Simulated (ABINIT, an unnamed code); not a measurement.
# Converging GW for LiBH4 (F-43m) in ABINIT, part 2 of 2

Aim: raise bands and screening cutoff together for LiBH4 (F-43m) and follow gap.

ABINIT 10.8.3.22 (patched build); PBEsol and many-body steps on it, plane waves. Known limits of the many-body steps: not at the basis limit; coarse k mesh.

So far. Step 3 (Screening, 4×4×4 mesh, 22 bands, screening to 76.2 eV): Local fields lower ε∞ by 11 %. On a Γ-centred mesh this coarse the value itself is usually too large, while a short band sum pulls it down. Step 4 (22 bands, 76.2 eV): The gap on the mesh goes from 5.99 eV to 8.38 eV, a correction of +2.39 eV.

**6. 61 bands, 141.5 eV**

This step: G0W0 on PBEsol, plane waves, norm-conserving pseudopotentials.

Contents of run.abi:

```
acell 3*1.0 Angstrom
rprim 
  0.000000000000 2.855319000000 2.855319000000
  2.855319000000 0.000000000000 2.855319000000
  2.855319000000 2.855319000000 -0.000000000000
ntypat 3
znucl 3 5 1
natom 6
typat 1 2 3 3 3 3
xred 
  0.000000000000 0.000000000000 0.000000000000
  0.500000000000 0.500000000000 0.500000000000
  0.376786667500 0.376786667500 0.376786667500
  0.869639997500 0.376786667500 0.376786667500
  0.376786667500 0.376786667500 0.869639997500
  0.376786667500 0.869639997500 0.376786667500
pp_dirpath "pseudos"
pseudos "Li.upf, B.upf, H.upf"
ecut 34
ngkpt 4 4 4
nshiftk 1
shiftk 0 0 0
kptopt 1
chksymbreak 0
istwfk *1
occopt 1
irdwfk 1
optdriver 4
nband 61
gwcalctyp 0
ecutsigx 34
symsigma 1
nkptgw 2
kptgw 
  0.0000000000 0.0000000000 0.0000000000
  0.5000000000 0.0000000000 0.0000000000
bdgw 
  3 9
  4 8
ecuteps 5.2
irdscr 1
ppmodel 1
indata_prefix "in"
outdata_prefix "out"
tmpdata_prefix "tmp"
```

On the command line:

```bash
$ abinit run.abi > log
```

Numbers of over 12 decimals in the logs are rounded to 6 here.

Log:

```text
.Version 10.8.3.22 of ABINIT. v10.8.2 released Aug 2026.

 Symmetries : space group F-4 3 m (#216); Bravais cF (face-center cubic)
[... echo of the input left out ...]
== DATASET  1 ==================================================================
-   mpi_nproc: 1, omp_nthreads: -1 (-1 if OMP is not activated)

--- !DatasetInfo
iteration_state: {dtset: 1, }
dimensions: {natom: 6, nkpt: 8, mband: 61, nsppol: 1, nspinor: 1, nspden: 1, mpw: 2996, }
cutoff_energies: {ecut:  34.0, pawecutdg:  -1.0, }
electrons: {nelect:   1.00000000E+01, charge:   0.00000000E+00, occopt:   1.00000000E+00, tsmear:   1.00000000E-02, }

 SIGMA: Calculation of the GW corrections

 Based on a program developped by R.W. Godby, V. Olevano, G. Onida, and L. Reining.
 Incorporated in ABINIT by V. Olevano, G.-M. Rignanese, and M. Torrent.
.Using double precision arithmetic ; gwpc =  8

[... cell and pseudopotentials left out ...]
--------------------------------------------------------------------------------

 ==== K-mesh for the wavefunctions ====
 Number of points in the irreducible wedge :     8
[... list of points left out ...]
 Together with 24 symmetry operations and time-reversal symmetry
 yields    64 points in the full Brillouin Zone.

 ==== Q-mesh for screening function ====
 Number of points in the irreducible wedge :     8
[... list of points left out ...]
 Together with 24 symmetry operations and time-reversal symmetry
 yields    64 points in the full Brillouin Zone.

 vcoul_init : cutoff-mode = AUXILIARY_FUNCTION
 q-points for optical limit:   1
     1)      0.000010    0.000020    0.000030
 setmesh: FFT mesh size selected  =    45x   45x   45
          total number of points  =        91125

 Number of electrons calculated from density =   10.0000; Expected =   10.0000
[...]
number of omega for Sigma on real axis              0
 max omega for Sigma on real axis  [eV]           0.00
 zcut for avoiding poles [eV]                     0.10

 EPSILON^-1 parameters (SCR file):
 dimension of the eps^-1 matrix on file            169
 dimension of the eps^-1 matrix used               169
 number of plane-waves for wavefunctions          2975
 number of bands                                    61
 number of q-points in IBZ                           8
 number of frequencies                               2
 number of real frequencies                          1
 number of imag frequencies                          1

 matrix elements of self-energy operator (all in [eV])

 Perturbative Calculation

--- !SelfEnergy_ee
iteration_state: {dtset: 1, }
kpoint     : [   0.000,    0.000,    0.000, ]
spin       : 1
KS_gap     :    7.219
QP_gap     :    9.838
Delta_QP_KS:    2.620
data: !SigmaeeData |
     Band     E0 <VxcDFT>   SigX SigC(E0)      Z dSigC/dE  Sig(E)    E-E0       E
        3  -1.929 -12.774 -16.783   2.201   0.797  -0.254 -14.216  -1.442  -3.371
        4  -1.929 -12.774 -16.783   2.201   0.797  -0.254 -14.216  -1.442  -3.371
        5  -1.929 -12.774 -16.783   2.201   0.797  -0.254 -14.216  -1.442  -3.371
[...]
--- !SelfEnergy_ee
iteration_state: {dtset: 1, }
kpoint     : [   0.500,    0.000,    0.000, ]
spin       : 1
KS_gap     :    6.297
QP_gap     :    8.789
Delta_QP_KS:    2.491
data: !SigmaeeData |
     Band     E0 <VxcDFT>   SigX SigC(E0)      Z dSigC/dE  Sig(E)    E-E0       E
[...]
7   6.420  -7.795  -3.007  -3.381   0.841  -0.189  -6.611   1.183   7.604
        8   6.420  -7.795  -3.007  -3.381   0.841  -0.189  -6.611   1.183   7.604

== END DATASET(S) ==============================================================
================================================================================

 -outvars: echo values of variables after computation  --------
           etotal      0.0000000000E+00
            nband          61
             nkpt           8
          spgroup         216
 [... the other variables as echoed above ...]

 Calculation completed.
```

This step gave:

- G0W0 gap on the points computed: 8.454 eV
- starting gap on the mesh: 5.992 eV
- k of the valence top: 0, 0, 0
- k of the conduction bottom: 0.5, 0, 0
- Z at the valence top: 0.797
- Z at the conduction bottom: 0.838
- least direct G0W0 gap on the computed points: 8.789 eV

Against G0W0 in ABINIT (4×4×4 mesh, 22 bands, screening to 76.2 eV, Godby-Needs plasmon pole), the gap moves by +0.072 eV.

**7. Screening, 4×4×4 mesh, 143 bands, screening to 217.7 eV**

This step: RPA screening on PBEsol, plane waves, norm-conserving pseudopotentials.

run.abi, as its differences from that of step 6:

```diff
@@ -27,17 +27,8 @@
 irdwfk 1
-optdriver 4
-nband 61
-gwcalctyp 0
-ecutsigx 34
-symsigma 1
-nkptgw 2
-kptgw 
-  0.0000000000 0.0000000000 0.0000000000
-  0.5000000000 0.0000000000 0.0000000000
-bdgw 
-  3 9
-  4 8
-ecuteps 5.2
-irdscr 1
-ppmodel 1
+optdriver 3
+nband 143
+ecuteps 8
+inclvkb 2
+awtr 1
+symchi 1
 indata_prefix "in"
```

On the command line:

```bash
$ abinit run.abi > log
```

Log:

```text
.Version 10.8.3.22 of ABINIT. v10.8.2 released Aug 2026.

 Symmetries : space group F-4 3 m (#216); Bravais cF (face-center cubic)
[... echo of the input left out ...]
== DATASET  1 ==================================================================
-   mpi_nproc: 1, omp_nthreads: -1 (-1 if OMP is not activated)

--- !DatasetInfo
iteration_state: {dtset: 1, }
dimensions: {natom: 6, nkpt: 8, mband: 143, nsppol: 1, nspinor: 1, nspden: 1, mpw: 2996, }
cutoff_energies: {ecut:  34.0, pawecutdg:  -1.0, }
[...]
--------------------------------------------------------------------------------
[... chi0 elements left out ...]
 For q-point:  0.000010 0.000020 0.000030
  dielectric constant =   2.8986
  dielectric constant without local fields =   3.2703

  Average fulfillment of the sum rule on Im[epsilon] for q-point    1 :     90.20  [%]
[... wings left out ...]
  q-point number  2        q = ( 0.250000, 0.000000, 0.000000) [r.l.u.]
--------------------------------------------------------------------------------
[... chi0 elements left out ...]
  Average fulfillment of the sum rule on Im[epsilon] for q-point    2 :     94.74  [%]

 [... 6 further q-points ...]
```

Numbers from this step:

- ε∞ with local fields, on this mesh, along the program's q direction: 2.899
- the same without local fields: 3.270
- plasma frequency: 17.21 eV
- plane waves in the screening matrix: 331

**8. 143 bands, 217.7 eV**

This step: G0W0 on PBEsol, plane waves, norm-conserving pseudopotentials.

run.abi, as its differences from that of step 7:

```diff
@@ -27,8 +27,17 @@
 irdwfk 1
-optdriver 3
+optdriver 4
 nband 143
+gwcalctyp 0
+ecutsigx 34
+symsigma 1
+nkptgw 2
+kptgw 
+  0.0000000000 0.0000000000 0.0000000000
+  0.5000000000 0.0000000000 0.0000000000
+bdgw 
+  3 9
+  4 8
 ecuteps 8
-inclvkb 2
-awtr 1
-symchi 1
+irdscr 1
+ppmodel 1
 indata_prefix "in"
```

On the command line:

```bash
$ abinit run.abi > log
```

Log:

```text
.Version 10.8.3.22 of ABINIT. v10.8.2 released Aug 2026.

 Symmetries : space group F-4 3 m (#216); Bravais cF (face-center cubic)
[... echo of the input left out ...]
== DATASET  1 ==================================================================
-   mpi_nproc: 1, omp_nthreads: -1 (-1 if OMP is not activated)

--- !DatasetInfo
iteration_state: {dtset: 1, }
dimensions: {natom: 6, nkpt: 8, mband: 143, nsppol: 1, nspinor: 1, nspden: 1, mpw: 2996, }
cutoff_energies: {ecut:  34.0, pawecutdg:  -1.0, }
[...]
Band     E0 <VxcDFT>   SigX SigC(E0)      Z dSigC/dE  Sig(E)    E-E0       E
[...]
7   6.420  -7.795  -3.007  -3.523   0.840  -0.190  -6.732   1.063   7.483
        8   6.420  -7.795  -3.007  -3.523   0.840  -0.190  -6.732   1.063   7.483

== END DATASET(S) ==============================================================
================================================================================

 -outvars: echo values of variables after computation  --------
           etotal      0.0000000000E+00
            nband         143
             nkpt           8
          spgroup         216
 [... the other variables as echoed above ...]

 Calculation completed.
```

This step gave:

| Property | Result |
| --- | --- |
| G0W0 gap on the points computed | 8.549 eV |
| starting gap on the mesh | 5.992 eV |
| k of the valence top | 0, 0, 0 |
| k of the conduction bottom | 0.5, 0, 0 |
| least direct G0W0 gap on the computed points | 8.876 eV |

Against G0W0 in ABINIT (4×4×4 mesh, 61 bands, screening to 141.5 eV, Godby-Needs plasmon pole), the gap moves by +0.095 eV.

**9. The runs together**

| run | mesh | bands | screening cutoff (eV) | DFT gap (eV) | gap on the mesh (eV) | direct (eV) | ε∞ used |
| --- | --- | --- | --- | --- | --- | --- | --- |
| 22 bands, 76.2 eV | 4×4×4 | 22 | 76.2 | 5.992 | 8.382 | 8.731 | 2.90 |
| 61 bands, 141.5 eV | 4×4×4 | 61 | 141.5 | 5.992 | 8.454 | 8.789 | 2.90 |
| 143 bands, 217.7 eV | 4×4×4 | 143 | 217.7 | 5.992 | 8.549 | 8.876 | 2.90 |

**10. What came out**

```json
{
 "22 bands, 76.2 eV": "8.382 eV",
 "61 bands, 141.5 eV": "8.454 eV",
 "143 bands, 217.7 eV": "8.549 eV",
 "known limits": "not at the basis limit; coarse k mesh"
}
```

From the first rung to the last the gap moves by +0.17 eV. The steps are not yet shrinking, so no limit is drawn. In the G0W0 runs levels were corrected at 2 k points alone, so a gap called «on the mesh» is the least over those, and an edge elsewhere would be missed. The 4×4×4 mesh is coarse for this cell, which bears on the long-range parts of exchange and screening.

[Paths, hosts, dates, memory and timing lines, banners, echoed tables and standing remarks are left out of the program output.]

[Logs are printed without paths, hosts, clocks, repeated set-up lines and the standing remarks that a program may print on its own settings, such as how far it seeks lower states.]

[Runs of the session that timed out or met a known fault of the program may be left out.]

[Hosts, paths, dates, database ids (printed as entryN), source tags and the programs' standing remarks are cut or masked in the printed files.]

[G0W0 gaps are taken among the corrected bands and points alone; a level outside them can change the order at an edge.]

[Where the unnamed code stands beside ABINIT at settings called matched, ABINIT's density can come from a denser mesh and the files from another edition; pairs whose starting gaps differed by over 0.03 eV were left out, so agreement reads better than it is.]
